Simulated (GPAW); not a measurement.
# Calculated records

Some values are withheld and marked by numbers in brackets.

```cif
data_li
_symmetry_space_group_name_H-M 'P 1'
_symmetry_Int_Tables_number 1
_cell_length_a 3.5093
_cell_length_b 3.5093
_cell_length_c 25.2826
_cell_angle_alpha 90.000
_cell_angle_beta 90.000
_cell_angle_gamma 90.000
_cell_volume 311.36
loop_
_atom_site_label
_atom_site_type_symbol
_atom_site_fract_x
_atom_site_fract_y
_atom_site_fract_z
_atom_site_occupancy
Li1 Li 0.00000 0.00000 0.74283 1
Li2 Li 0.50000 0.50000 0.67196 1
Li3 Li 0.00000 0.00000 0.60470 1
Li4 Li 0.50000 0.50000 0.53470 1
Li5 Li 0.00000 0.00000 0.46530 1
Li6 Li 0.50000 0.50000 0.39530 1
Li7 Li 0.00000 0.00000 0.32804 1
Li8 Li 0.50000 0.50000 0.25717 1
_calc_subject 'Angle-resolved view of the (100) face of bcc Li (8-atom slab)'
_calc_method 'DFT, PBEsol, PAW datasets of GPAW, plane waves, scalar-relativistic'
_calc_program 'GPAW 26.7.0'
_calc_settings_of_one_run 'cutoff 500 eV, 10×10×1 k-mesh, Fermi-Dirac occupations, smearing width 0.05 eV, gpaw pw, DOS method Gaussian, spectral half width 0.15 eV, supercell matrix ([1, 0, 0], [0, 1, 0], [0, 0, 1]), primitive lattice ([3.5093, 0.0, 0.0], [0.0, 3.5093, 0.0], [0.0, 0.0, 25.28255]) Å, weights of the smooth orbitals' Fourier coefficients, renormalised'
_calc_cost '2 runs, 67 s in all on 4 MPI ranks of Arm Neoverse V1, shared host (the runs of this entry)'
_calc_work_function '[1]'
_calc_states_held_at_the_top '2.27 eV at X (44 % on each face)'
```

Q: Give the missing entries.

[1] work function (Li): 2.97 eV. The Fermi level of the (100) face of bcc Li (8-atom slab) lies 2.97 eV below the vacuum.

[Logs are printed without paths, hosts, clocks, repeated set-up lines and the standing remarks that a program may print on its own settings, such as how far it seeks lower states.]

[Hosts, paths, dates, database ids (printed as entryN), source tags and the programs' standing remarks are cut or masked in the printed files.]

[Maps of the electrostatic potential energy from the unnamed code leave out the sawtooth potential of an applied field or a dipole correction, so their vacuum need not be flat; work functions include it.]
